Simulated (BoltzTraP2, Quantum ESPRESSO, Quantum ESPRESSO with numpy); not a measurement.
# LaN: band edges, effective masses and transport, part 2 of 3

Wanted: the gap, valleys, effective masses and constant-relaxation-time transport of LaN.

Quantum ESPRESSO 7.5; DFT LDA, scalar-relativistic, plane waves, GBRV ultrasoft pseudopotentials.

So far. Step 6 (Bands along a path): The path shows an indirect gap of 1.17 eV (valence top between M and Γ, conduction bottom at Γ). The least direct gap is 1.43 eV. Step 9 (Curvature at the band edges): The refined gap is 1.165 eV, 11 meV under the value on the ground-state mesh, which misses an extremum. Spin–orbit coupling is left out, and with these heavy atoms it can move the edges and change the masses.

**10. Boltzmann transport at constant relaxation time**

Boltzmann transport with one relaxation time: doping only moves the chemical potential, and τ drops out of the Seebeck and Hall coefficients.

This step: DFT LDA, scalar-relativistic, plane waves, GBRV ultrasoft pseudopotentials (Quantum ESPRESSO with numpy post-processing).

This step gave:

- hole density-of-states mass at 300 K: 2 m_e, all valleys
- electron density-of-states mass at 300 K: 0.662 m_e, all valleys; rough where light
- gap used: 1.165 eV

Rigid bands, constant relaxation time; rows that the mesh does not resolve are left out; y agrees with x. Transport, by row, the first 40 of 48 rows:

```
T (K)  doping (cm^-3, + holes)  mu - E_VBM (eV)  S x (uV/K)  S z (uV/K)  sigma/tau x (1/(Ω m s))  sigma/tau z (1/(Ω m s))  kappa_e/tau x (W/(m K s))  kappa_e/tau z (W/(m K s))  S² sigma/tau x (W/(m K² s))  S² sigma/tau z (W/(m K² s))  R_H, B along z (cm³/C)  Lorenz number (1e-8 V²/K²)  conductivity mass (m_e)  minority/majority carriers  mean S with tau ~ 1/DOS (uV/K)
  300                 -1.00e21            1.642       -23.2       -30.4                  4.60e19                  1.62e19                    3.42e14                    1.28e14                      2.47e10                      1.50e10                -0.00633                         2.5                    0.782                    1.80e-29                            -2.5
  300                 -3.00e20            1.396       -43.3       -49.7                  1.68e19                  4.94e18                    1.18e14                    3.51e13                      3.15e10                      1.22e10                 -0.0209                        2.35                    0.658                    8.40e-25                           -23.5
  300                 -1.00e20            1.276       -86.4       -91.7                  6.19e18                  1.66e18                    4.02e13                    1.11e13                      4.62e10                      1.39e10                 -0.0625                        2.17                    0.602                    2.60e-22                           -56.7
  300                 -3.00e19            1.205      -161.2      -165.3                  1.94e18                  5.00e17                    1.14e13                    3.06e12                      5.04e10                      1.37e10                  -0.208                        1.97                     0.58                    1.30e-20                          -121.8
  300                 -1.00e19            1.164      -245.6      -249.1                  6.53e17                  1.67e17                    3.67e12                    9.78e11                      3.94e10                      1.04e10                  -0.625                        1.88                    0.574                    2.00e-19                          -200.6
  300                 -3.00e18            1.129      -345.5      -348.7                  1.97e17                  5.02e16                    1.08e12                    2.88e11                      2.35e10                       6.10e9                   -2.09                        1.85                    0.572                    2.60e-18                          -297.8
  300                 -1.00e18            1.099        -439      -442.2                  6.56e16                  1.67e16                    3.60e11                    9.55e10                      1.26e10                       3.27e9                   -6.26                        1.84                    0.571                    2.50e-17                          -390.5
  300                 -1.00e17            1.039      -636.9        -640                  6.56e15                  1.67e15                    3.59e10                     9.53e9                       2.66e9                       6.86e8                   -62.6                        1.83                    0.571                    2.50e-15                            -588
  300                  1.00e17           0.1697       812.9       805.1                  4.17e15                  2.24e15                    2.38e10                    1.14e10                       2.75e9                       1.46e9                    54.5                        1.86                    0.799                    2.50e-15                           768.3
  300                  1.00e18           0.1101       614.6       606.7                  4.17e16                  2.24e16                    2.38e11                    1.14e11                      1.57e10                       8.26e9                    5.45                        1.86                    0.799                    2.50e-17                             570
  300                  3.00e18           0.0815       520.1       512.2                  1.25e17                  6.74e16                    7.13e11                    3.43e11                      3.38e10                      1.77e10                    1.82                        1.86                    0.799                    2.80e-18                           475.7
  300                  1.00e19           0.0497       416.9       408.8                  4.17e17                  2.25e17                    2.38e12                    1.14e12                      7.25e10                      3.75e10                   0.545                        1.86                    0.798                    2.40e-19                           373.1
  300                  3.00e19           0.0194       323.9       315.2                  1.25e18                  6.74e17                    7.20e12                    3.46e12                      1.32e11                      6.70e10                   0.182                        1.87                    0.797                    2.50e-20                           281.7
  300                  1.00e20          -0.0182       225.3       214.9                  4.22e18                  2.25e18                    2.46e13                    1.19e13                      2.14e11                      1.04e11                  0.0543                         1.9                    0.791                    1.80e-21                           187.5
  300                  3.00e20          -0.0649       142.1       129.7                  1.31e19                  6.67e18                    7.91e13                    3.81e13                      2.64e11                      1.12e11                  0.0178                        1.99                    0.773                    9.60e-23                           110.7
  300                  1.00e21          -0.1556        68.4        60.4                  4.54e19                  2.03e19                    3.00e14                    1.35e14                      2.13e11                      7.41e10                  0.0051                        2.21                    0.761                    8.70e-25                            39.7
  600                 -1.00e21            1.628       -50.7       -81.8                  4.54e19                  1.72e19                    6.86e14                    3.31e14                      1.17e11                      1.15e11                -0.00635                        2.63                    0.782                    4.90e-15                            -2.7
  600                 -3.00e20            1.385       -85.1       -97.6                  1.64e19                  4.94e18                    2.15e14                    7.07e13                      1.18e11                      4.71e10                 -0.0211                        2.21                    0.673                    1.80e-12                           -49.9
  600                 -1.00e20            1.256        -150      -160.7                  5.94e18                  1.65e18                    7.00e13                    2.13e13                      1.34e11                      4.27e10                 -0.0629                        1.99                    0.625                    6.60e-11                          -108.3
  600                 -3.00e19            1.165      -240.9      -250.5                  1.84e18                  4.98e17                    2.04e13                    6.07e12                      1.07e11                      3.12e10                  -0.209                        1.87                    0.607                     1.30e-9                          -194.4
  600                 -1.00e19            1.099      -331.6      -340.8                  6.19e17                  1.66e17                    6.71e12                    1.99e12                      6.81e10                      1.93e10                  -0.628                        1.83                    0.602                     1.40e-8                          -283.2
  600                 -3.00e18            1.034        -434        -443                  1.86e17                  4.98e16                    2.00e12                    5.92e11                      3.51e10                       9.78e9                   -2.09                        1.81                      0.6                     1.60e-7                          -384.7
  600                 -1.00e18           0.9759      -528.2      -537.2                  6.22e16                  1.66e16                    6.67e11                    1.97e11                      1.74e10                       4.79e9                   -6.28                        1.81                    0.599                     1.50e-6                          -478.8
  600                 -1.00e17           0.8565      -726.2        -735                  6.22e15                  1.66e15                    6.88e10                    2.07e10                       3.28e9                       8.98e8                   -62.7                        1.87                    0.599                     1.50e-4                          -676.8
  600                  1.00e17           0.4009       897.9       883.6                  4.32e15                  2.12e15                    5.01e10                    2.16e10                       3.48e9                       1.65e9                    52.3                        1.89                    0.786                     1.50e-4                           847.2
  600                  1.00e18           0.2818         700       685.4                  4.32e16                  2.11e16                    4.70e11                    2.07e11                      2.12e10                       9.93e9                    5.24                        1.78                    0.786                     1.50e-6                           651.8
  600                  3.00e18           0.2248       605.4       590.8                  1.30e17                  6.34e16                    1.41e12                    6.22e11                      4.75e10                      2.21e10                    1.75                        1.78                    0.786                     1.70e-7                           557.3
  600                  1.00e19           0.1621       501.8       487.2                  4.32e17                  2.11e17                    4.70e12                    2.08e12                      1.09e11                      5.02e10                   0.523                        1.78                    0.786                     1.50e-8                           453.8
  600                  3.00e19           0.1039       407.5         393                  1.30e18                  6.33e17                    1.42e13                    6.25e12                      2.15e11                      9.77e10                   0.174                        1.78                    0.786                     1.60e-9                           359.7
  600                  1.00e20            0.037       305.3       290.7                  4.34e18                  2.10e18                    4.78e13                    2.10e13                      4.04e11                      1.77e11                  0.0521                         1.8                    0.785                    1.30e-10                           258.1
  600                  3.00e20          -0.0331       214.7       200.5                  1.31e19                  6.16e18                    1.48e14                    6.47e13                      6.04e11                      2.48e11                  0.0172                        1.86                    0.784                    1.10e-11                           168.4
  600                  1.00e21          -0.1387       125.8         114                  4.32e19                  1.90e19                    5.34e14                    2.21e14                      6.84e11                      2.46e11                 0.00496                        2.04                    0.802                    4.40e-13                            77.9
  900                 -1.00e21            1.603       -76.8      -135.5                  4.38e19                  1.86e19                    9.43e14                    5.83e14                      2.58e11                      3.41e11                -0.00646                        2.58                    0.796                    4.90e-10                             -11
  900                 -3.00e20            1.365      -123.9        -153                  1.57e19                  5.03e18                    3.04e14                    1.35e14                      2.42e11                      1.18e11                 -0.0213                        2.26                    0.695                     3.50e-8                           -74.6
  900                 -1.00e20            1.221      -197.6        -220                  5.64e18                  1.66e18                    9.89e13                    3.92e13                      2.20e11                      8.05e10                 -0.0635                        2.04                    0.654                     6.80e-7                          -147.1
  900                 -3.00e19            1.104      -293.2      -313.4                  1.74e18                  4.99e17                    2.92e13                    1.11e13                      1.49e11                      4.90e10                  -0.211                        1.94                    0.638                     1.00e-5                            -241
  900                 -1.00e19            1.012      -385.3      -404.9                  5.84e17                  1.66e17                    9.76e12                    3.69e12                      8.67e10                      2.73e10                  -0.633                        1.93                    0.634                     9.90e-5                          -332.5
  900                 -3.00e18           0.9167      -486.9      -505.4                  1.76e17                  5.00e16                    3.28e12                    1.26e12                      4.17e10                      1.28e10                    -2.1                        2.16                    0.632                      0.0011                          -434.9
  900                 -1.00e18           0.8315      -569.4      -581.4                  5.96e16                  1.70e16                    2.13e12                    8.87e11                      1.93e10                       5.75e9                   -6.15                         4.2                    0.627                        0.01                          -526.8
  900                 -1.00e17           0.6899      -361.4      -224.6                  1.22e16                  3.93e15                    5.83e12                    2.33e12                       1.60e9                       1.98e8                   -19.9                        54.7                        -                        0.39                            -617
```

Mean of the diagonal. Seebeck coefficient against p-type doping:

```
p-type doping (cm^-3)  300 K (μV/K)  600 K (μV/K)  900 K (μV/K)
               1.0e17           810           893           354
               1.0e18           612           695           725
               3.0e18           517           600           650
               1.0e19           414           497           548
               3.0e19           321           403           454
               1.0e20           222           300           352
               3.0e20           138           210           260
               1.0e21          65.8           122           167
```

The density of states has structure finer than the step of the table below, so its rows give means over 0.1 eV, whole bins alone (the curve runs from -1.5 to 2.66 eV). Peaks (eV: height): -1.44: 6.78, -1.26: 6.55, -0.70: 4.85, 2.42: 3.62.

Table of density of states by energy, zero at the valence-band maximum; means over each step:

| energy (eV) | density of states (states/eV/cell) |
| --- | --- |
| -1.4 | 5.99 |
| -1.3 | 5.83 |
| -1.2 | 4.96 |
| -1.1 | 3.42 |
| -1.0 | 3.49 |
| -0.9 | 3.46 |
| -0.8 | 3.25 |
| -0.7 | 3.54 |
| -0.6 | 2.53 |
| -0.5 | 2.13 |
| -0.4 | 1.66 |
| -0.3 | 1.27 |
| -0.2 | 0.772 |
| -0.1 | 0.502 |
| 0.0 | 0.108 |
| 0.1 | 0 |
| 0.2 | 0 |
| 0.3 | 0 |
| 0.4 | 0 |
| 0.5 | 0 |
| 0.6 | 0 |
| 0.7 | 0 |
| 0.8 | 0 |
| 0.9 | 0 |
| 1.0 | 0 |
| 1.1 | 1.5e-4 |
| 1.2 | 0.0418 |
| 1.3 | 0.0974 |
| 1.4 | 0.139 |
| 1.5 | 0.183 |
| 1.6 | 0.225 |
| 1.7 | 0.323 |
| 1.8 | 0.636 |
| 1.9 | 1.04 |
| 2.0 | 1.33 |
| 2.1 | 2.03 |
| 2.2 | 2.38 |
| 2.3 | 2.99 |
| 2.4 | 3.40 |
| 2.5 | 2.91 |
| 2.6 | 2.98 |

The hot, lightly doped rows show conduction by both carriers. Its onset is set by the gap, which a semilocal level does not get right.

Settings: bands on 14×14×16 points, 2051 star functions (5 a point), sums on 77×77×96; no shift of the gap.

The thermal density-of-states mass of electrons, 0.66 mₑ, agrees with 0.64 mₑ from the curvature and the valley count.

Wall times in the study that this comes from, which may hold more runs than are used here (Quantum ESPRESSO's pw.x, LDA, LaN, 4 atoms, cutoff 45 Ry), all on 4 MPI ranks of Arm Neoverse V2, shared host:

| run | k-mesh | dense mesh | runs | wall time |
| --- | --- | --- | --- | --- |
| SCF | 4×4×6 | – | 1 | 13 s |
| cell relaxation | 6×6×6 | – | 1 | 3.4 min |
| SCF | 6×6×6 | – | 1 | 21 s |
| states at fixed density | 14×14×16 | 14×14×16 | 1 | 1.7 min |
| bands at fixed density | – | – | 4 | 11 to 44 s each |

Each time is that of one step. Some steps read the files of earlier runs, which need not all be listed here.

(Part 2 of 3 ends here.)

[Launcher and loader lines and one remark on files are left out of these logs.]

[Logs are printed without paths, hosts, clocks, repeated set-up lines and the standing remarks that a program may print on its own settings, such as how far it seeks lower states.]

[Hosts, paths, dates, database ids (printed as entryN), source tags and the programs' standing remarks are cut or masked in the printed files.]
